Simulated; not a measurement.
# Carriers in Ga2O3, part 2 of 4

How do electrons and holes move in Ga2O3? Find the band edges, their curvature and the transport coefficients against doping.

DFT PBEsol, scalar-relativistic, plane waves, PAW; PAW set soft_1.

So far, gap on the ground-state mesh (eV): step 2 (a first look on a coarse mesh) 2.35.

### Step 3. Relaxation

Gaps and masses hang on the geometry, which is therefore relaxed at this level first.

input.yaml reads:

```yaml
crystal:
  lattice:
    - [6.107, -1.51855, 0.0]
    - [6.107, 1.51855, 0.0]
    - [-1.3859888959, 0.0, 5.630008738]
  atoms:
    - { symbol: Ga, position: [0.0905, 0.0905, 0.7946] }
    - { symbol: Ga, position: [0.9095, 0.9095, 0.2054] }
    - { symbol: Ga, position: [0.65866, 0.65866, 0.31402] }
    - { symbol: Ga, position: [0.34134, 0.34134, 0.68598] }
    - { symbol: O, position: [0.1645, 0.1645, 0.1098] }
    - { symbol: O, position: [0.8355, 0.8355, 0.8902] }
    - { symbol: O, position: [0.1733, 0.1733, 0.5632] }
    - { symbol: O, position: [0.8267, 0.8267, 0.4368] }
    - { symbol: O, position: [0.4959, 0.4959, 0.2566] }
    - { symbol: O, position: [0.5041, 0.5041, 0.7434] }
kpoints:
  mp_grid: { grid: [8, 8, 4] }
hamiltonian:
  xc: pbesol
  pseudopotentials: { kind: paw, paw: { folder: soft_1 }, xc_functional: pbe }
scf:
  occupations: { method: gaussian, width: 0.02 }
output:
  forces: true
  stress: true
  eigenvalues: true
  write_density: true
  write_potential: true
  elf: true
  volumetric_format: npy
basis:
  ecutwfc: 600.0
relax:
  adjacent_minimum: "off"
  f_tol: 0.005
  max_steps: 80
  cell: { stress_tol: 0.05 }
```

Started as:

```sh
$ dft run input.yaml --threads 8 --pin off --max-ram 16384MiB --backend cpu --events-out ev --progress --plain --runs-dir out
```

Numbers of over 12 decimals in the logs are rounded to 6 here.

The program printed:

```text
[...]
Crystal: 10 atoms, lattice volume = 104.423 Å³
Basis set: ecut = 600 eV, 3459 PW (Γ), FFT grids on a1−a2, a2, a3, exchange–correlation on 50×108×96 points (8 copies of the dense FFT grid, shifted against one another)
Bands: 54, of which v1, the nominal top of the filled ones, is band 44 counted from 1 (43 counted from 0)
Symmetry: 4 space group operations
[...]
k-points: 78 of 256
[...]
SCF iter   1: F=—  HF=-18344.142960 eV  |F-HF|=—  |Δ(HF+E_count)|=         —  Δρ=1.18e-1  dr2=6.63e0  ethr=3.10e-3  ⟨swp⟩=5.9  Hψ=14385  notcnv=0  defer=2
[...]
SCF iter  10: F=-18341.885991 eV  HF=-18341.885991 eV  |F-HF|=6.73e-8  |Δ(HF+E_count)|=   1.80e-7  Δρ=7.15e-6  dr2=3.66e-8  ethr=1.14e-10  ⟨swp⟩=14.6  Hψ=31717  notcnv=0
SCF 1 converged in 10 iterations: F = -18341.885991 eV  dr2 = 3.66e-8
[...]
relax step   1: F+E_penalty+E_count = -18341.88599141 eV  Δ(F+E_penalty+E_count) = +0.000e0 eV  max|allowed force component| = 1.102e-1 eV/Å  Δτ_max = 0.0000 Å  P = +2.481 GPa  Ω = 104.423 Å³  (10 SCF iters, dr2 threshold 1.00e-7 eV, accepted)
Crystal: 10 atoms, lattice volume = 105.096 Å³
Basis set: ecut = 600 eV, 3475 PW (Γ), FFT grids on a1−a2, a2, a3, exchange–correlation on 50×108×96 points (8 copies of the dense FFT grid, shifted against one another)
[...]
iter 1 solved again at ethr=1.58e-6 eV; its pass at ethr=3.10e-3 eV (dr2=1.39e-3 eV) is discarded
[...]
SCF iter   6: F=-18341.894392 eV  HF=-18341.894392 eV  |F-HF|=2.12e-8  |Δ(HF+E_count)|=   3.01e-7  Δρ=6.72e-6  dr2=3.37e-8  ethr=1.04e-9  ⟨swp⟩=9.0  Hψ=34794  notcnv=0
SCF 2 converged in 6 iterations: F = -18341.894392 eV  dr2 = 3.37e-8
relax step   2: F+E_penalty+E_count = -18341.89439169 eV  Δ(F+E_penalty+E_count) = -8.400e-3 eV  max|allowed force component| = 5.639e-2 eV/Å  Δτ_max = 0.0047 Å  P = +1.095 GPa  Ω = 105.096 Å³  energy of the carried Pulay correction = -6.239e-5 eV  (6 SCF iters, dr2 threshold 1.00e-6 eV, accepted)
Crystal: 10 atoms, lattice volume = 105.618 Å³
Basis set: ecut = 600 eV, 3507 PW (Γ), FFT grids on a1−a2, a2, a3, exchange–correlation on 50×108×96 points (8 copies of the dense FFT grid, shifted against one another)
[...]
SCF iter   5: F=-18341.896761 eV  HF=-18341.896762 eV  |F-HF|=6.59e-7  |Δ(HF+E_count)|=   2.47e-7  Δρ=2.95e-5  dr2=7.28e-7  ethr=1.14e-9  ⟨swp⟩=10.4  Hψ=36230  notcnv=0
SCF 3 converged in 5 iterations: F = -18341.896761 eV  dr2 = 7.28e-7
relax step   3: F+E_penalty+E_count = -18341.89676123 eV  Δ(F+E_penalty+E_count) = -2.370e-3 eV  max|allowed force component| = 1.996e-2 eV/Å  Δτ_max = 0.0047 Å  P = -0.004 GPa  Ω = 105.618 Å³  energy of the carried Pulay correction = -1.105e-4 eV  (5 SCF iters, dr2 threshold 1.00e-6 eV, accepted)
[...]
relax step   4: F+E_penalty+E_count = -18341.89667941 eV  Δ(F+E_penalty+E_count) = +8.182e-5 eV  max|allowed force component| = 4.092e-2 eV/Å  Δτ_max = 0.0088 Å  P = +0.012 GPa  Ω = 105.591 Å³  energy of the carried Pulay correction = -1.080e-4 eV  (7 SCF iters, dr2 threshold 2.49e-8 eV, rejected (line search))
[...]
relax step   5: F+E_penalty+E_count = -18341.89688479 eV  Δ(F+E_penalty+E_count) = -1.236e-4 eV  max|allowed force component| = 3.537e-3 eV/Å  Δτ_max = 0.0033 Å  P = -0.009 GPa  Ω = 105.600 Å³  energy of the carried Pulay correction = -1.088e-4 eV  (9 SCF iters, accepted)
[...]
SCF iter   4: F=-18341.896992 eV  HF=-18341.896992 eV  |F-HF|=1.35e-10  |Δ(HF+E_count)|=  7.28e-12  Δρ=2.03e-7  dr2=5.67e-12  ethr=1.00e-12  ⟨swp⟩=6.4  Hψ=19620  notcnv=0
SCF 6 converged in 4 iterations: F = -18341.896992 eV  dr2 = 5.67e-12
relax step   6: F+E_penalty+E_count = -18341.89699234 eV  Δ(F+E_penalty+E_count) = -1.076e-4 eV  max|allowed force component| = 3.537e-3 eV/Å  Δτ_max = 0.0000 Å  P = -0.009 GPa  Ω = 105.600 Å³  stress off target by 3.11e-2 GPa  SCF on the basis re-selected at this cell (its energy is not comparable with the rows above)  (4 SCF iters)
basis re-selected at this cell: Δ(F+E_penalty+E_count) = -1.076e-4 eV, ΔP = +0.000 GPa vs the last step (what re-selecting the basis moved, of the pressure what is left beyond the Pulay correction that the steps carried, after the strain that the cell walked since its last selection, with what the two solves' SCF thresholds leave and, on support functions, any second-order correction that the steps lacked; it is no m [...]
SCF converged after 4 iterations
Free energy (F): -18341.896992 eV
[...]
Internal energy: -18341.896992 eV  (E = F + TS)
E sigma→0 (E₀):  -18341.896992 eV
Fermi energy:    9.013021 eV
[...]
--- Forces (eV/Å), atoms counted from 1 ---
  atom   1  Ga     0.00064517    -0.00000000    -0.00153278
  atom   2  Ga    -0.00064517     0.00000000     0.00153278
  atom   3  Ga     0.00090360     0.00000000     0.00159165
  atom   4  Ga    -0.00090360    -0.00000000    -0.00159165
  atom   5  O      0.00043043     0.00000000     0.00353662
  atom   6  O     -0.00043043    -0.00000000    -0.00353662
  atom   7  O      0.00092105    -0.00000000     0.00027331
  atom   8  O     -0.00092105     0.00000000    -0.00027331
  atom   9  O      0.00093510    -0.00000000     0.00255966
  atom  10  O     -0.00093510     0.00000000    -0.00255966
  max |Σ_I F_I| component: 2.17e-19 eV/Å
--- Stress (GPa, compression-positive) ---
        0.001118      -0.000000      -0.002618
       -0.000000       0.001619       0.000000
       -0.002618       0.000000      -0.030888
  P = ⅓ Tr σ = -0.0094 GPa (-0.094 kbar)
--- Band table (eV; the first three rows and the last of 78) ---
  k-point 0: bands = [... 40 lower, 7.2216, 7.4078, 7.6068, 7.8813, 10.1294, 13.4395, 14.4468, 14.4847, ... 6 higher]
  k-point 1: bands = [... 40 lower, 7.2373, 7.3241, 7.4189, 7.6305, 11.0801, 13.6077, 14.2523, 14.6545, ... 6 higher]
  k-point 2: bands = [... 40 lower, 7.2274, 7.2510, 7.3905, 7.5932, 12.5135, 12.6481, 14.4689, 14.9432, ... 6 higher]
  k-point 77: bands = [... 40 lower, 7.2414, 7.2822, 7.3033, 7.8873, 12.9253, 13.0562, 13.9753, 14.2780, ... 6 higher]
--- Relaxed structure (5 steps of the walk, 4 accepted, 1 SCFs on fresh bases) ---
  F+E_penalty+E_count = -18341.89699234 eV   max|allowed force component| = 3.537e-3 eV/Å   (the final SCF, on the basis selected at the relaxed cell)
  cell:  # Å, volume = 105.6004 Å³
    - [6.138693, -1.523658, 0.00883508]
    - [6.138693, 1.523658, 0.00883508]
    - [-1.385037, -4.364186125406098e-18, 5.643112]
  atoms:
    - { symbol: Ga, position: [0.090459, 0.090459, 0.795285] }
    - { symbol: Ga, position: [0.909541, 0.909541, 0.204715] }
    - { symbol: Ga, position: [0.658766, 0.658766, 0.314377] }
    - { symbol: Ga, position: [0.341234, 0.341234, 0.685623] }
    - { symbol: O, position: [0.165260, 0.165260, 0.109412] }
    - { symbol: O, position: [0.834740, 0.834740, 0.890588] }
    - { symbol: O, position: [0.173221, 0.173221, 0.562761] }
    - { symbol: O, position: [0.826779, 0.826779, 0.437239] }
    - { symbol: O, position: [0.496254, 0.496254, 0.255872] }
    - { symbol: O, position: [0.503746, 0.503746, 0.744128] }
```

Run time: 46 s. Hardware: 8 threads of Arm Neoverse V1, shared host; peak memory 1.1 GiB.

Step by step:

```
step  energy less that of the first step (eV)  largest force component (eV/Å)  pressure (GPa)  volume (Å³)
   1                                   0.0000                          0.1102            2.48       104.42
   2                                  -0.0084                          0.0564            1.09       105.10
   3                                  -0.0108                          0.0200            0.00       105.62
   4                                  -0.0107                          0.0409            0.01       105.59
   5                                  -0.0109                          0.0035           -0.01       105.60
  6*                                  -0.0110                          0.0035           -0.01       105.60
```

Relaxation steps marked * repeat the geometry before them on a plane-wave basis chosen anew for their cell, so energy and pressure can jump there. Relaxation step 4 was tried and not accepted.

Forces are held to the 4 operations that the run works with; a distortion that breaks them can't arise in this run.

```
     cell as run  before   after  change
           a (Å)   6.293   6.325  +0.5 %
           b (Å)   6.293   6.325  +0.5 %
           c (Å)   5.798   5.811  +0.2 %
           α (°)  103.41  103.30  -0.1 %
           β (°)  103.41  103.30  -0.1 %
           γ (°)   27.93   27.88  -0.2 %
volume (Å³/atom)   10.44   10.56  +1.1 %
```

The atoms that moved most (Å, as changes of fractional coordinates times the final cell):

```
atom      dx     dy      dz  length
  O5   0.010  0.000  -0.002   0.010
  O6  -0.010  0.000   0.002   0.010
  O9   0.005  0.000  -0.004   0.007
 O10  -0.005  0.000   0.004   0.007
```

Numbers from this step:

| Property | Result |
| --- | --- |
| free energy | -18341.8970 eV |
| pressure | -0.009384 GPa |
| energy per atom | -1834.1897 eV |
| volume per atom | 10.56 Å³/atom |
| VBM k | 0.375, -0.5, -0.5 |
| gap on the ground-state mesh | 2.233 eV |
| direct gap on the ground-state mesh | 2.248 eV |

Electrostatic potential energy in the ac plane of the conventional cell at fractional y = 0.000, with atoms of Ga and O within 0.2 Å of it. With pseudopotentials it is smooth inside the atoms' cores, unlike the true potential.

Values in eV, 9 rows by 16 columns, each cell a mean:
```
  8   6   3  12  13  11  11  14  13  12  12  14   5 -28   0  13
  7  37  11  11   8   6   4  -1 -18   8  11  14   2 -20   9  12
  4  21   2   6   6  38  12 -16 -22   9  12  14  12  10  12  11
  8   5 -22 -17   4  21   5   9  10  13  12  12  12   7  12  12
 12  11 -17  -3   8   6  11  14  15  11   4   4  -2 -26   5  12
 11  12  11  12  13  13  13   7   0   5  27  12  -7 -22   1   4
 10  12   8   9  14  12  10 -19 -23   4  33   9  10   4  28  12
 11  11 -23  -9  14  12  10  -5   1   6   3   8  12   5  33   9
 12   7 -22   2  14  13  12  14  14  12  12  14  13   1   2   8
```
Columns run along a (12.3 Å; values clipped at the 3rd and 97th percentile), rows up along c (5.8 Å), edges of the conventional cell, whose origin can differ from the input's. Atoms in or near the plane, at fractional coordinates: Ga at (0.09, 0.80), Ga at (0.91, 0.20), Ga at (0.66, 0.31), Ga at (0.34, 0.69), O at (0.17, 0.11), O at (0.83, 0.89), O at (0.17, 0.56), O at (0.83, 0.44), O at (0.50, 0.26), O at (0.50, 0.74).

ELF in the ac plane of the conventional cell at fractional y = 0.000, with atoms of Ga and O within 0.2 Å of it. It is the smooth field of the valence electrons, not physical close to the nuclei.

Ten even steps from '0' (0.02) to '9' (0.83), each cell a mean:
```
01234664100000000232100000489888510
01111221000011015887410001798589510
11000110001111148998620002798897300
11000233211101269668620001478863000
11102578521000279688510000123210000
11126889731000269997200000001121000
00158758831111146752000000025775100
00269878621111001100000110268997300
00158986200000001232111111587688310
00024542000000036897310002597786211
00001111000000269998410001489862111
10002455310001478578410001256420001
00037899730001488798311111011100001
00269779940001379985111110001110011
00389679830000146641000000013332111
00369998510000001000000000147876310
```
Columns run along a (12.3 Å), rows up along c (5.8 Å), edges of the conventional cell, whose origin can differ from the input's. Atoms in or near the plane, at fractional coordinates: Ga at (0.09, 0.80), Ga at (0.91, 0.20), Ga at (0.66, 0.31), Ga at (0.34, 0.69), O at (0.17, 0.11), O at (0.83, 0.89), O at (0.17, 0.56), O at (0.83, 0.44), O at (0.50, 0.26), O at (0.50, 0.74).

Valence density in the ac plane of the conventional cell at fractional y = 0.000, with atoms of Ga and O within 0.2 Å of it. It is the smooth field of the valence electrons, not physical close to the nuclei.

Values in e/Å³, 9 rows by 16 columns, each cell a mean:
```
 0  1  1  0  0  0  0  0  0  0  0  0  1  5  1  0
 1 22  2  0  0  1  1  1  3  0  0  0  1  4  1  0
 1  6  1  1  1 22  3  3  4  0  0  0  0  0  0  0
 0  0  4  3  1  6  1  1  1  0  0  0  0  1  0  0
 0  0  3  1  0  0  0  0  0  0  0  0  1  5  1  0
 0  0  0  0  0  0  0  1  1  1 12  3  2  4  1  0
 0  0  1  0  0  0  0  4  5  1 16  2  0  1 12  3
 0  0  4  2  0  0  0  2  1  0  0  0  0  1 15  2
 0  1  4  1  0  0  0  0  0  0  0  0  0  1  1  0
```
Columns run along a (12.3 Å), rows up along c (5.8 Å), edges of the conventional cell, whose origin can differ from the input's. Atoms in or near the plane, at fractional coordinates: Ga at (0.09, 0.80), Ga at (0.91, 0.20), Ga at (0.66, 0.31), Ga at (0.34, 0.69), O at (0.17, 0.11), O at (0.83, 0.89), O at (0.17, 0.56), O at (0.83, 0.44), O at (0.50, 0.26), O at (0.50, 0.74).

### Step 4. Tighter thresholds

The runs that follow take small differences, which need a base closer to rest than an ordinary relaxation gives.

input.yaml reads:

```yaml
crystal:
  lattice:
    - [6.1386932213, -1.5236579787, 0.0088350813]
    - [6.1386932213, 1.5236579787, 0.0088350813]
    - [-1.3850366883, 0.0, 5.6431117693]
  atoms:
    - { symbol: Ga, position: [0.090458874, 0.090458874, 0.7952845001] }
    - { symbol: Ga, position: [0.909541126, 0.909541126, 0.2047154999] }
    - { symbol: Ga, position: [0.6587657866, 0.6587657866, 0.3143771728] }
    - { symbol: Ga, position: [0.3412342134, 0.3412342134, 0.6856228272] }
    - { symbol: O, position: [0.1652603894, 0.1652603894, 0.1094122665] }
    - { symbol: O, position: [0.8347396106, 0.8347396106, 0.8905877335] }
    - { symbol: O, position: [0.1732209357, 0.1732209357, 0.562760513] }
    - { symbol: O, position: [0.8267790643, 0.8267790643, 0.437239487] }
    - { symbol: O, position: [0.4962535137, 0.4962535137, 0.2558715081] }
    - { symbol: O, position: [0.5037464863, 0.5037464863, 0.7441284919] }
kpoints:
  mp_grid: { grid: [8, 8, 4] }
hamiltonian:
  xc: pbesol
  pseudopotentials: { kind: paw, paw: { folder: soft_1 }, xc_functional: pbe }
scf:
  occupations: { method: fixed }
output:
  forces: true
  stress: true
  eigenvalues: true
basis:
  ecutwfc: 600.0
relax:
  adjacent_minimum: "off"
  f_tol: 0.001
  max_steps: 60
  cell: { stress_tol: 0.01 }
```

The program printed:

```text
[...]
Crystal: 10 atoms, lattice volume = 105.600 Å³
Basis set: ecut = 600 eV, 3503 PW (Γ), FFT grids on a1−a2, a2, a3, exchange–correlation on 50×108×96 points (8 copies of the dense FFT grid, shifted against one another)
Bands: 54, of which v1, the nominal top of the filled ones, is band 44 counted from 1 (43 counted from 0)
Symmetry: 4 space group operations
[...]
- { symbol: Ga, position: [0.658762, 0.658762, 0.314411] }
    - { symbol: Ga, position: [0.341238, 0.341238, 0.685589] }
    - { symbol: O, position: [0.165247, 0.165247, 0.109447] }
    - { symbol: O, position: [0.834753, 0.834753, 0.890553] }
    - { symbol: O, position: [0.173233, 0.173233, 0.562787] }
    - { symbol: O, position: [0.826767, 0.826767, 0.437213] }
    - { symbol: O, position: [0.496260, 0.496260, 0.255962] }
    - { symbol: O, position: [0.503740, 0.503740, 0.744038] }
[key lines of the parts left out:]
SCF converged after 4 iterations
Free energy (F): -18341.896996 eV
Fermi energy:    7.897314 eV
P = ⅓ Tr σ = -0.0011 GPa (-0.011 kbar)
```

It took 26 s on 8 threads; peak memory 1.1 GiB; 3.4 min of CPU time.

Little changed from the start: no atom moved by 0.005 Å and no cell edge by 0.1 %.

This step gave:

```
pressure : -0.001134 GPa
```

(Part 2 of 4 ends here.)

[Launcher and loader lines and one remark on files are left out of these logs.]

[Logs are printed without paths, hosts, clocks, repeated set-up lines and the standing remarks that a program may print on its own settings, such as how far it seeks lower states.]

[Hosts, paths, dates, database ids (printed as entryN), source tags and the programs' standing remarks are cut or masked in the printed files.]
